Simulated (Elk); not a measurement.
# Optical spectrum of CdF2, level by level

How far do the settings move the optical read-outs of CdF2?

Method: DFT, PBE, all-electron APW+lo, Dirac cores, scalar-relativistic bands, independent-particle optical response without local fields, in Elk 11.2.3 (patched build).

Most raw output is cut from this account.

## Step 1: The structure

The structure is cubic, space group Fm-3m (No. 225). The conventional cell has a = 5.388 Å, b = 5.388 Å, c = 5.388 Å, α = 90.00°, β = 90.00°, γ = 90.00°. Cd has 8 F at 2.33 Å nearest. Nearest to F lie 4 Cd at 2.33 Å. Farther neighbours and most contacts between anions are not listed.

## Step 2: Ground state

The self-consistent density comes first; it also tells whether there is a gap, which decides the occupations and the need for a Drude term.

This step: DFT, PBE, all-electron APW+lo, Dirac cores, scalar-relativistic bands, ground state (Elk 11.2.3 (patched build)).

File elk.in:

```
tasks
  0
  120

xctype
  20

nempty
  14

lorbcnd
  .true.

rgkmax
  7.0

swidth
  0.0018375

maxscl
  100

epsengy
  1e-05

sppath
  './'

avec
  0.0000000000 5.0909221797 5.0909221797
  5.0909221797 0.0000000000 5.0909221797
  5.0909221797 5.0909221797 0.0000000000

atoms
  2
  'Cd.in'
  1
  0.0000000000 0.0000000000 0.0000000000   0.000 0.000 0.000
  'F.in'
  2
  0.7500000000 0.7500000000 0.7500000000   0.000 0.000 0.000
  0.2500000000 0.2500000000 0.2500000000   0.000 0.000 0.000

ngridk
  6 6 6

vkloff
  0.0500 0.1500 0.2500
```

Started as:

```
> OMP_NUM_THREADS=2 elk
```

Elapsed: 99 s, on 2 threads of Arm Neoverse V2, shared host; peak memory 0.18 GiB.

This step gave:

- total energy: -5796 Ha
- Fermi energy: 1.246 eV
- DOS at the Fermi level: 2.01e-9 states/eV/cell
- gap on the k-mesh: 3.165 eV
- direct gap on the mesh: 3.649 eV

There is a gap, 3.16 eV on this mesh (points off the mesh can give less), so no carriers' term is needed.

## Step 3: Independent particles

With the density converged, the vertical transitions are summed over the zone.

This step: DFT, PBE, all-electron APW+lo, Dirac cores, scalar-relativistic bands, independent-particle optical response without local fields (Elk 11.2.3 (patched build)).

elk.in: that of step 2 with these lines changed.

```diff
@@ -1,4 +1,6 @@
 tasks
-  0
-  120
+  121
+
+optcomp
+  1 1
 
@@ -17,9 +19,7 @@
 swidth
-  0.0018375
+  0.0110248
 
-maxscl
-  100
-
-epsengy
-  1e-05
+wplot
+  400 100 0
+  0.0 0.91873
```

Started as:

```
> OMP_NUM_THREADS=2 elk
```

It took 1.5 s on 2 threads; peak memory 0.04 GiB.

Numbers from this step:

- electronic dielectric constant ε∞, mean over x, y and z (by symmetry where fewer were run): 2.813

The Im ε, E ∥ x has structure finer than the step of the table below, so its rows give means over 1 eV, whole bins alone (the curve runs from 0 to 24.9 eV). Peaks (eV: height): 10.2: 2.28, 13.7: 2.34, 21.2: 1.05.

Sum at mesh points, not converged in k; values under the direct gap are tails of Lorentzian lines. The Im ε, E ∥ x by photon energy; means over each step:

```
photon energy (eV)  Im ε, E ∥ x
                 1       0.0143
                 2       0.0349
                 3       0.0850
                 4        0.415
                 5        0.914
                 6         1.25
                 7         1.24
                 8         1.18
                 9         1.31
                10         1.89
                11         1.59
                12         1.61
                13         1.89
                14         2.26
                15         1.78
                16         1.12
                17         1.00
                18         1.03
                19        0.798
                20        0.809
                21        0.992
                22        0.864
                23        0.820
                24        0.962
```

## Step 4: RPA with local fields

Local fields let the induced charge screen the field inside the cell, which as a rule lowers ε, most along directions where the density is uneven.

This step: DFT, PBE, all-electron APW+lo, Dirac cores, scalar-relativistic bands, RPA, optical limit (Elk 11.2.3 (patched build)).

elk.in: that of step 3 with these lines changed.

```diff
@@ -1,3 +1,9 @@
 tasks
-  121
+  320
+
+fxctype
+  1
+
+gmaxrf
+  2
```

Started as:

```
> OMP_NUM_THREADS=2 elk
```

Elapsed: 92 s, on 2 threads; peak memory 0.06 GiB; 2.9 min of CPU time.

Read-outs, printed or worked out from the files:

* electronic dielectric constant ε∞, mean over x, y and z (by symmetry where fewer were run): 2.713

The runs together. The Im ε by photon energy; read off at these points:

```
photon energy (eV)  base run  RPA with local fields
               0.0         0                      -
               1.0    0.0141                 0.0141
               2.0    0.0341                 0.0341
               3.0    0.0791                 0.0795
               4.0     0.396                  0.400
               5.0     0.916                  0.928
               6.0      1.32                   1.35
               7.0      1.23                   1.25
               7.4      1.34                   1.36
               8.0      1.11                   1.14
               9.0      1.32                   1.35
              10.0      1.96                   1.98
              10.2      2.27                   2.30
              11.0      1.57                   1.56
              12.0      1.62                   1.51
              13.0      1.77                   1.54
              13.7      2.34                   2.06
              14.0      2.25                   1.98
              15.0      1.85                   1.62
              16.0      1.12                  0.964
              17.0     0.957                  0.763
              18.0      1.03                  0.811
              19.0     0.780                  0.733
              20.0     0.828                  0.718
              21.0      1.02                  0.864
              21.2      1.05                  0.893
              22.0     0.859                  0.768
              23.0     0.815                  0.713
              24.0     0.938                  0.857
```

ε∞ goes from 2.81 to 2.71, at 1.9 times the base run's time with the bands' step included (this step alone took 92 s, against 1.5 s).

## Step 5: Scissors of 1 eV

The gap is opened by hand; the transitions move up and the static response falls.

This step: DFT, PBE, all-electron APW+lo, Dirac cores, scalar-relativistic bands, independent-particle optical response without local fields (Elk 11.2.3 (patched build)).

elk.in: that of step 4 with these lines changed.

```diff
@@ -1,9 +1,3 @@
 tasks
-  320
-
-fxctype
-  1
-
-gmaxrf
-  2
+  121
 
@@ -30,2 +24,5 @@
   0.0 0.91873
+
+scissor
+  0.036749
```

Started as:

```
> OMP_NUM_THREADS=2 elk
```

It took 1.5 s on 2 threads; peak memory 0.04 GiB; 3 s of CPU time.

This step gave:

```
electronic dielectric constant ε∞, mean over x, y and z (by symmetry where fewer were run) : 2.659
```

The Im ε has structure finer than the step of the table below, so its rows give means over 1 eV, whole bins alone (the curve runs from 0 to 24.9 eV). Peaks (eV: height): base run 10.2: 2.28, 13.7: 2.34, 21.2: 1.05; scissors of 1 eV 11.2: 2.28, 14.7: 2.34, 22.2: 1.05.

The runs together. Table of Im ε by photon energy; means over each step:

```
photon energy (eV)  base run  scissors of 1 eV
                 1    0.0143           0.00920
                 2    0.0349            0.0207
                 3    0.0850            0.0397
                 4     0.415            0.0886
                 5     0.914             0.418
                 6      1.25             0.916
                 7      1.24              1.25
                 8      1.18              1.24
                 9      1.31              1.18
                10      1.89              1.31
                11      1.59              1.89
                12      1.61              1.59
                13      1.89              1.61
                14      2.26              1.90
                15      1.78              2.26
                16      1.12              1.78
                17      1.00              1.12
                18      1.03              1.00
                19     0.798              1.03
                20     0.809             0.799
                21     0.992             0.809
                22     0.864             0.992
                23     0.820             0.864
                24     0.962             0.820
```

ε∞ goes from 2.81 to 2.66, at about the same cost with the bands' step included (this step alone took 1.5 s, against 1.5 s).

## Step 6: Bootstrap kernel with scissors of 0.5 eV

A long-range kernel whose strength is iterated with ε.

This step: DFT, PBE, all-electron APW+lo, Dirac cores, scalar-relativistic bands, linear-response TDDFT with the bootstrap kernel, optical limit (Elk 11.2.3 (patched build)).

elk.in: that of step 5 with these lines changed.

```diff
@@ -1,3 +1,9 @@
 tasks
-  121
+  320
+
+fxctype
+  210
+
+gmaxrf
+  2
 
@@ -26,3 +32,3 @@
 scissor
-  0.036749
+  0.018375
```

Started as:

```
> OMP_NUM_THREADS=2 elk
```

Elapsed: 87 s, on 2 threads; peak memory 0.06 GiB.

Read-outs, printed or worked out from the files:

- electronic dielectric constant ε∞, mean over x, y and z (by symmetry where fewer were run): 3.253

The Im ε has structure finer than the step of the table below, so its rows give means over 1 eV, whole bins alone (the curve runs from 0.0625 to 24.9 eV). Peaks (eV: height): RPA with local fields 10.2: 2.32, 13.7: 2.06, 24.4: 0.948; bootstrap kernel with scissors of 0.5 eV 6.1: 2.60, 10.6: 3.04, 12.8: 2.13, 14.1: 2.21.

The runs together. Table of Im ε by photon energy; means over each step:

```
photon energy (eV)  RPA with local fields  bootstrap kernel with scissors of 0.5 eV
                 1                 0.0143                                    0.0217
                 2                 0.0350                                    0.0521
                 3                 0.0855                                     0.116
                 4                  0.419                                     0.445
                 5                  0.926                                      1.82
                 6                   1.27                                      2.38
                 7                   1.26                                      2.10
                 8                   1.20                                      2.04
                 9                   1.34                                      1.92
                10                   1.92                                      2.42
                11                   1.58                                      2.31
                12                   1.52                                      1.59
                13                   1.67                                      1.95
                14                   1.98                                      2.03
                15                   1.56                                      1.65
                16                  0.967                                     0.988
                17                  0.793                                     0.817
                18                  0.810                                     0.802
                19                  0.730                                     0.790
                20                  0.703                                     0.689
                21                  0.846                                     0.829
                22                  0.774                                     0.861
                23                  0.724                                     0.718
                24                  0.879                                     0.835
```

Against “RPA with local fields”: ε∞ goes from 2.71 to 3.25, at about the same cost with the bands' step included (this step alone took 87 s, against 92 s). Kernel and scissors change together here, so their effects are mixed.

## Step 7: The ladder

Times include the step that made the bands; memory is that of the last step alone.

Times are for 2 threads of Arm Neoverse V2, shared host. Results by setting:

```
no.                                       run  electronic dielectric constant ε∞, mean over x, y and z (by symmetry where fewer were run)     time  memory (GiB)
  1                     independent particles                                                                                       2.813  1.7 min          0.04
  2                     RPA with local fields                                                                                       2.713  3.2 min          0.06
  3                          scissors of 1 eV                                                                                       2.659  1.7 min          0.04
  4  bootstrap kernel with scissors of 0.5 eV                                                                                       3.253  3.1 min          0.06
```

## Step 8: Summary of results

| Property | Result |
| --- | --- |
| electronic dielectric constant ε∞, mean over x, y and z (by symmetry where fewer were run) (independent particles) | 2.81 |

**Reading.** ε∞ moves most in “bootstrap kernel with scissors of 0.5 eV, local fields included” (+16 %), “scissors of 1 eV” (-5 %) and “RPA with local fields” (-4 %). On the mesh the gap is 3.16 eV and the least direct gap 3.65 eV, so on this mesh the band edges lie at different points. Across the runs of step 7 the electronic dielectric constant ε∞, mean over x, y and z (by symmetry where fewer were run) runs from 2.66 (scissors of 1 eV) to 3.25 (bootstrap kernel with scissors of 0.5 eV), while the wall time spans a factor of 1.9. In the base spectrum excitons and phonon-assisted transitions are missing, and so are local fields; PBE gaps are as a rule too small, which pulls the onset down and ε∞ up. Long-range and bootstrap kernels model the attraction of electron and hole only roughly. In the base run the sum runs over mesh points 0.34 Å⁻¹ apart with no interpolation, so peaks are partly noise of the mesh and static values carry its error. The mesh is shifted off Γ, so gaps read from it can miss the band edges.

[Machine, clock and banner lines and Python warnings are left out of the logs.]

[Logs are printed without paths, hosts, clocks, repeated set-up lines and the standing remarks that a program may print on its own settings, such as how far it seeks lower states.]

[Hosts, paths, dates, database ids (printed as entryN), source tags and the programs' standing remarks are cut or masked in the printed files.]
